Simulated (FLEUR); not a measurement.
# Collinear magnetic orders of BeCo with FLEUR, part 4 of 4

Wanted: the moments of BeCo and the energy of each order that was tried.

FLEUR MaX-R8.1; PBE; all-electron FLAPW, Dirac cores, scalar-relativistic bands.

So far. Step 6 (Run 5 (no spin polarisation)): It lies 7.24 meV a seeded atom over the first start. Step 7 (A faulty input): valenceElectrons must match the valence configurations of all atoms.

**9. Spin–orbit coupling, moments along [001]**

Level of this step: PBE; all-electron FLAPW, Dirac cores, scalar-relativistic bands with spin-orbit coupling (FLEUR).

Spin–orbit coupling ties the spins to the lattice and lets orbital moments form.

A new self-consistent run of the start ferro +, with the moments along z.

inp.xml reads:

```
<?xml version="1.0" encoding="UTF-8" standalone="no"?>
<fleurInput fleurInputVersion="0.39">
   <comment>
      BeCo
   </comment>
   <calculationSetup>
      <cutoffs Kmax="4.0" Gmax="12.0" GmaxXC="12.0" numbands="59"/>
      <scfLoop itmax="90" minDistance="0.00002" maxIterBroyd="15" imix="Anderson" alpha="0.05" precondParam="0.0" spinf="2.0" sdNocoIR="T"/>
      <coreElectrons ctail="T" frcor="F" kcrel="0" coretail_lmax="0"/>
      <xcFunctional name="pbe" relativisticCorrections="F"/>
      <magnetism jspins="2"/>
      <soc l_soc="T" theta="0.0" phi="0.0" spav="F"/>
      <expertModes spex="0" secvar="F"/>
      <geometryOptimization l_f="F" forcealpha="1.0" forcemix="BFGS" epsdisp="0.00001" epsforce="0.00001"/>
      <ldaU l_linMix="F" mixParam="0.05" spinf="1.0"/>
   </calculationSetup>
   <cell>
      <bzIntegration valenceElectrons="19.0" mode="hist" fermiSmearingEnergy="0.00110248">
         <kPointListSelection listName="default-1"/>
         <xi:include xmlns:xi="http://www.w3.org/2001/XInclude" href="kpts.xml"> </xi:include>
      </bzIntegration>
      <xi:include xmlns:xi="http://www.w3.org/2001/XInclude" href="sym.xml"> </xi:include>
      <bulkLattice scale="1.0">
         <bravaisMatrix>
            <row-1>    4.9246262807075993     0.0000000000000000     0.0000000000000000</row-1>
            <row-2>    0.0000000000000000     4.9246262807075993     0.0000000000000000</row-2>
            <row-3>    0.0000000000000000     0.0000000000000000     4.9246262807075993</row-3>
         </bravaisMatrix>
      </bulkLattice>
   </cell>
   <atomSpecies>
      <species name="Beryllium (Be)" element="Be" atomicNumber="4">
         <mtSphere radius="1.5" gridPoints="497" logIncrement="0.02"/>
         <atomicCutoffs lmax="6" lnonsphr="4"/>
         <electronConfig flipSpins="F">
            <coreConfig>(1s1/2)</coreConfig>
            <valenceConfig>(2s1/2)</valenceConfig>
         </electronConfig>
         <energyParameters s="2" p="2" d="3" f="4"/>
      </species>
      <species name="Cobalt (Co2.001" element="Co" atomicNumber="27">
         <mtSphere radius="2.4" gridPoints="793" logIncrement="0.015"/>
         <atomicCutoffs lmax="10" lnonsphr="8"/>
         <electronConfig flipSpins="F">
            <coreConfig>(1s1/2) (2s1/2) (2p1/2) (2p3/2)</coreConfig>
            <valenceConfig>(3s1/2) (3p1/2) (3p3/2) (4s1/2) (3d3/2) (3d5/2)</valenceConfig>
            <stateOccupation state="(3d3/2)" spinUp="1.5005" spinDown="1.2995"/>
            <stateOccupation state="(3d5/2)" spinUp="3.0" spinDown="1.2"/>
         </electronConfig>
         <energyParameters s="4" p="4" d="3" f="4"/>
         <lo type="SCLO" l="0" n="3" eDeriv="0"/>
         <lo type="SCLO" l="1" n="3" eDeriv="0"/>
      </species>
   </atomSpecies>
   <atomGroups>
      <atomGroup species="Beryllium (Be)">
         <relPos label="                   1">.0000000000 .0000000000 .0000000000</relPos>
         <force calculate="T" relaxXYZ="TTT"/>
      </atomGroup>
      <atomGroup species="Cobalt (Co2.001">
         <relPos label="                   2">1.000/2.000 1.000/2.000 1.000/2.000</relPos>
         <force calculate="T" relaxXYZ="TTT"/>
      </atomGroup>
   </atomGroups>
   <output dos="F" band="F" slice="F">
      <bandDOS minEnergy="-.5*Htr" maxEnergy="0.5*Htr" sigma="0.015" storeEVData="T"/>
      <plotting iplot="0" polar="F">
         <plot TwoD="T" vec1="  1.0  0.0  0.0" vec2="  0.0  1.0  0.0" vec3="  0.0  0.0  1.0" zero="  0.0  0.0  0.0" file="plot"/>
      </plotting>
      <moessbauerParams electricFieldGradient="F" isomerShift="F" coreHyperfine="F" valenceHyperfine="F"/>
   </output>
</fleurInput>
```

crystal.txt reads:

```
BeCo
&input film=F cartesian=F /
2.60600000000  0.00000000000  0.00000000000
0.00000000000  2.60600000000  0.00000000000
0.00000000000  0.00000000000  2.60600000000
1.8897261246
1.0 1.0 1.0

2
4 0.00000000000  0.00000000000  0.00000000000
27 0.50000000000  0.50000000000  0.50000000000 : 2.001

&soc 0.0000000 0.0000000 /
&kpt div1=10 div2=10 div3=10 gamma=T /
```

Launch:

```console
OMP_NUM_THREADS=1 inpgen -f crystal.txt > inpgen.log  # inp.xml is then edited as shown
OMP_NUM_THREADS=1 mpirun -n 4 fleur_MPI > fleur.log
```

The program printed:

```text
[banner, memory and clock lines left out]
Welcome to FLEUR        (www.flapw.de)
      MaX-Release 8.1          (www.max-centre.eu)

 ========== k-point set info ==========
 Selected k-point list: default-1
 k-point list type: mesh
 0 x 0 x 0
 Number of k points: 164

 [... set-up left out ...]
 Iteration:     1   Distance:      24.54252648 me/bohr^3
Nuclear radius smaller than smallest radial mesh point for atom type 1 -- skipping its core isomer shift
 Iteration:     2   Distance:      24.40380300 me/bohr^3
Nuclear radius smaller than smallest radial mesh point for atom type 1 -- skipping its core isomer shift
 Iteration:     3   Distance:      22.31186309 me/bohr^3
Nuclear radius smaller than smallest radial mesh point for atom type 1 -- skipping its core isomer shift
 Iteration:     4   Distance:      10.55483278 me/bohr^3
Nuclear radius smaller than smallest radial mesh point for atom type 1 -- skipping its core isomer shift
 Iteration:     5   Distance:       6.23269969 me/bohr^3
Nuclear radius smaller than smallest radial mesh point for atom type 1 -- skipping its core isomer shift
 Iteration:     6   Distance:       9.74317178 me/bohr^3
Nuclear radius smaller than smallest radial mesh point for atom type 1 -- skipping its core isomer shift
 Iteration:     7   Distance:       1.18933155 me/bohr^3
Nuclear radius smaller than smallest radial mesh point for atom type 1 -- skipping its core isomer shift
 Iteration:     8   Distance:       1.57966583 me/bohr^3
Nuclear radius smaller than smallest radial mesh point for atom type 1 -- skipping its core isomer shift
 Iteration:     9   Distance:       0.81130871 me/bohr^3
Nuclear radius smaller than smallest radial mesh point for atom type 1 -- skipping its core isomer shift
 Iteration:    10   Distance:       0.58686640 me/bohr^3
Nuclear radius smaller than smallest radial mesh point for atom type 1 -- skipping its core isomer shift
 Iteration:    11   Distance:       0.45051651 me/bohr^3
Nuclear radius smaller than smallest radial mesh point for atom type 1 -- skipping its core isomer shift
 Iteration:    12   Distance:       0.20025330 me/bohr^3
Nuclear radius smaller than smallest radial mesh point for atom type 1 -- skipping its core isomer shift
 Iteration:    13   Distance:       0.20229032 me/bohr^3
Nuclear radius smaller than smallest radial mesh point for atom type 1 -- skipping its core isomer shift
 Iteration:    14   Distance:       0.12306750 me/bohr^3
Nuclear radius smaller than smallest radial mesh point for atom type 1 -- skipping its core isomer shift
[... lines left out ...]
Nuclear radius smaller than smallest radial mesh point for atom type 1 -- skipping its core isomer shift
 Iteration:    23   Distance:       0.00444296 me/bohr^3
Nuclear radius smaller than smallest radial mesh point for atom type 1 -- skipping its core isomer shift
 Iteration:    24   Distance:       0.00306276 me/bohr^3
Nuclear radius smaller than smallest radial mesh point for atom type 1 -- skipping its core isomer shift
 Iteration:    25   Distance:       0.00152727 me/bohr^3
Nuclear radius smaller than smallest radial mesh point for atom type 1 -- skipping its core isomer shift
 Iteration:    26   Distance:       0.00018989 me/bohr^3
Nuclear radius smaller than smallest radial mesh point for atom type 1 -- skipping its core isomer shift
 Iteration:    27   Distance:       0.00024965 me/bohr^3
Nuclear radius smaller than smallest radial mesh point for atom type 1 -- skipping its core isomer shift
 Iteration:    28   Distance:       0.00002656 me/bohr^3
Nuclear radius smaller than smallest radial mesh point for atom type 1 -- skipping its core isomer shift
 Iteration:    29   Distance:       0.00000229 me/bohr^3

 ********************************************************************
 Run finished successfully
 Stop message:
   all done
 ********************************************************************

--- out.xml (last complete iteration) ---
<iteration numberForCurrentRun="   29" overallNumber="   29">
         [... left out ...]
         <bandgap value="0.0000000000" units="eV"/>
         <sumValenceSingleParticleEnergies value="-14.5269638877" units="Htr"/>
         <FermiEnergy value="0.3219859035" units="Htr"/>
         [... left out ...]
         <magneticMomentsInMTSpheres units="muBohr">
            <globalMagMoment atomType="1" vec="0.00000   0.00000  -0.01047"/>
            <globalMagMoment atomType="2" vec="0.00000   0.00000   0.47044"/>
         </magneticMomentsInMTSpheres>
         <orbitalMomentsInMTSpheres units="muBohr">
            <globalMagMoment atomType="1" vec="0.00000   0.00000   0.00009"/>
            <globalMagMoment atomType="2" vec="0.00000   0.00000   0.03589"/>
         </orbitalMomentsInMTSpheres>
         [... left out ...]
         <totalEnergy value="    -1408.2709665894" units="Htr">
            <sumOfEigenvalues value="     -808.8137789183">
               <coreElectrons value="-794.2868150305"/>
               <valenceElectrons value="-14.5269638877"/>
            </sumOfEigenvalues>
         [... left out ...]
            <freeEnergy value="-1408.2711637310"/>
            <extrapolationTo0K value="-1408.2710651602"/>
         </totalEnergy>
         <densityConvergence units="me/bohr^3">
            <chargeDensity spin="1" distance="0.0000015255"/>
            <chargeDensity spin="2" distance="0.0000012442"/>
            <overallChargeDensity distance="0.0000015763"/>
            <spinDensity distance="0.0000022947"/>
         </densityConvergence>
      </iteration>
```

The job ended after 59 s (4 MPI ranks of Intel Xeon 6975P-C (Granite Rapids), shared host; peak memory 0.35 GiB).

This step gave:

- free energy: -38321.0106 eV
- program's band gap on this mesh (in a metal only a level spacing): 0 eV
- magnetization: 0.4376 μB
- final state: ferromagnetic
- largest moment: 0.4704 μB
- orbital moment along the spin: 0.03589 μB

Orbital moment in the sphere, along the spin axis by atom:

| atom | orbital moment in the sphere, along the spin axis (μB) |
| --- | --- |
| Be1 | 0.0001 |
| Co2 | 0.0359 |

**10. Outcome**

| Property | Result |
| --- | --- |
| lowest state found | ferromagnetic (typed ferro +) |
| largest site spin moment | 0.468 μB |
| next finished state | weak moments in the typed pattern, under 0.15 μB, 7.22 meV a seeded atom higher |
| energy gained by spin polarisation | 7.24 meV a seeded atom |
| orbital moment on the atom of largest spin, along its spin (spin–orbit run) | 0.0359 μB |

The lowest state found is ferromagnetic, reached from the start ferro +, with moments up to 0.468 μB. Spin polarisation gains little, as in a weak itinerant magnet. 3 starts left the typed pattern (a sign turned, or a seeded moment died or shrank under 0.15 μB), so such an energy belongs to the state reached, not the one typed. On the atom of largest spin the orbital moment is almost quenched. Only 5 starts were tried; other patterns of signs, canted and longer-period orders were not.

[Logs and program files are shortened in this print: banners, set-up blocks, solver, clock and traceback lines can be left out without a mark of their own.]

[Logs are printed without paths, hosts, clocks, repeated set-up lines and the standing remarks that a program may print on its own settings, such as how far it seeks lower states.]

[Hosts, paths, dates, database ids (printed as entryN), source tags and the programs' standing remarks are cut or masked in the printed files.]

[Where a cell is said to come from a database of computed structures, the database is the Materials Project.]
